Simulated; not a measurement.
Computed results, one entry a study.

```json
{"subject": "MnBiO3 (C2/c): from the cell to its phonons", "lattice_ang": [[4.7423, -2.7499, 0.089], [4.7423, 2.7499, 0.089], [-3.2418, -0.0, 9.0595]], "atoms": [["Mn", 0.2357, 0.7643, 0.25], ["Mn", 0.7643, 0.2357, 0.75], ["Mn", 0.0, 0.5, 0.5], ["Mn", 0.5, 0.0, 0.0], ["Bi", 0.6493, 0.0847, 0.3729], ["Bi", 0.9153, 0.3507, 0.1271], ["Bi", 0.3507, 0.9153, 0.6271], ["Bi", 0.0847, 0.6493, 0.8729], ["O", 0.8945, 0.2834, 0.5861], ["O", 0.7166, 0.1055, 0.9139], ["O", 0.1055, 0.7166, 0.4139], ["O", 0.2834, 0.8945, 0.0861], ["O", 0.1143, 0.1799, 0.3424], ["O", 0.8201, 0.8857, 0.1576], ["O", 0.8857, 0.8201, 0.6576], ["O", 0.1799, 0.1143, 0.8424], ["O", 0.6169, 0.6904, 0.3736], ["O", 0.3096, 0.3831, 0.1264], ["O", 0.3831, 0.3096, 0.6264], ["O", 0.6904, 0.6169, 0.8736]], "method": "DFT PBEsol, scalar-relativistic, plane waves, PAW; PAW set soft_1", "program": "unnamed code", "settings_of_one_run": "cutoff 420 eV, 8×8×4 k-mesh, 4×4×1 q-mesh, Gaussian occupations, smearing width 0.15 eV, collinear spin, PAW set soft 1, starting moments on Mn, summing to 14.22 μB", "cost": "8 runs, 5.8 min in all on 1 × NVIDIA GB200 with 16 threads of Arm Neoverse V2, shared host (the runs of this entry)", "notes": "In doubt: warnings of the run leave room for a lower electronic state (in some of the runs), so energies may not be the lowest and differences between runs may mislead. The run is spin-polarised, with a total moment of 16.00 μB a cell (absolute 16.31). The program’s warnings: vibrations at or below zero. The ferromagnetic order comes from parallel starting moments and need not be the ground state. The q mesh is too sparse to interpolate, so only the solved wavevectors are given. With no gap, or one that is small against the smearing, the frequencies hang on the k mesh and the smearing, most of all near Kohn anomalies. A semilocal functional can close a gap that the real compound would have, so the metallic treatment may be an artefact of the level. Spin-orbit coupling is left out, which can matter for the heavy elements here. The PAW files were made for PBE and serve the other functionals too. These are harmonic frequencies at zero temperature: anharmonic shifts, linewidths and thermal expansion are left out.", "results": {"space_group_after_relaxation_within_0p01_a": "C2/c", "volume_per_atom": "11.9 Å³", "electronic_character": "no gap on this mesh", "highest_optical_mode_at_the_zone_centre_no_lo_to_term": "528 cm⁻¹", "lowest_optical_zone_centre_mode": "44.8 cm⁻¹", "lowest_mode_on_the_q_mesh_acoustic_modes_at_gamma_apart": "25.1 cm⁻¹", "imaginary_modes_on_the_4x4x1_q_mesh": "none", "net_magnetic_moment_of_the_cell_as_run": "16.0 μB"}}
```

```json
{"subject": "Lattice dynamics of SmScO3 (Pnma)", "lattice_ang": [[5.7449, 0.0, 0.0], [0.0, 7.9189, 0.0], [0.0, 0.0, 5.5151]], "atoms": [["Sm", 0.9438, 0.25, 0.0149], ["Sm", 0.0562, 0.75, 0.9851], ["Sm", 0.5562, 0.75, 0.5149], ["Sm", 0.4438, 0.25, 0.4851], ["Sc", 0.5, 0.0, 0.0], ["Sc", 0.5, 0.5, 0.0], ["Sc", 0.0, 0.0, 0.5], ["Sc", 0.0, 0.5, 0.5], ["O", 0.304, 0.9404, 0.6945], ["O", 0.696, 0.4404, 0.3055], ["O", 0.196, 0.0596, 0.1945], ["O", 0.804, 0.5596, 0.8055], ["O", 0.696, 0.0596, 0.3055], ["O", 0.304, 0.5596, 0.6945], ["O", 0.804, 0.9404, 0.8055], ["O", 0.196, 0.4404, 0.1945], ["O", 0.5446, 0.25, 0.8854], ["O", 0.4554, 0.75, 0.1146], ["O", 0.9554, 0.75, 0.3854], ["O", 0.0446, 0.25, 0.6146]], "method": "DFT PBEsol+U, scalar-relativistic, plane waves, PAW; PAW set soft_1", "program": "unnamed code", "settings_of_one_run": "cutoff 420 eV, 4×4×4 k-mesh, Gaussian occupations, smearing width 0.02 eV, collinear spin, U eff Sm: 6.0 eV, PAW set soft 1, Hubbard terms Sm f U_eff 6 eV, starting moments on Sm, summing to 21.4 μB", "cost": "7 runs, 11 min in all on 1 × NVIDIA GB200 with 16 threads of Arm Neoverse V2, shared host (the runs of this entry)", "notes": "In doubt: a part-filled 4f shell, where there is one, can sit in one of many states (in some of the runs), so energies may not be the lowest and differences between runs may mislead; derivatives with an open 4f shell can jump between states (in some of the runs), which bears on forces and vibrations. The run is spin-polarised, with a total moment of 20.00 μB a cell (absolute 20.59). The ferromagnetic order comes from parallel starting moments and need not be the ground state. Spin-orbit coupling is left out, which can matter for the heavy elements here. The PAW files were made for PBE and serve the other functionals too. These are harmonic frequencies at zero temperature: anharmonic shifts, linewidths and thermal expansion are left out.", "results": {"space_group_after_relaxation_within_0p01_a": "Pnma", "volume_per_atom": "12.5 Å³", "gap_on_the_k_mesh": "2.48 eV", "top_of_the_zone_centre_spectrum_with_the_field": "657 cm⁻¹", "mean_static_dielectric_constant": "29.8", "largest_born_charge_third_of_the_trace": "4.07 e", "imaginary_modes_at_gamma_the_only_wavevector_solved": "none", "net_magnetic_moment_of_the_cell_as_run": "20 μB"}}
```

[Logs are printed without paths, hosts, clocks, repeated set-up lines and the standing remarks that a program may print on its own settings, such as how far it seeks lower states.]

[Hosts, paths, dates, database ids (printed as entryN), source tags and the programs' standing remarks are cut or masked in the printed files.]
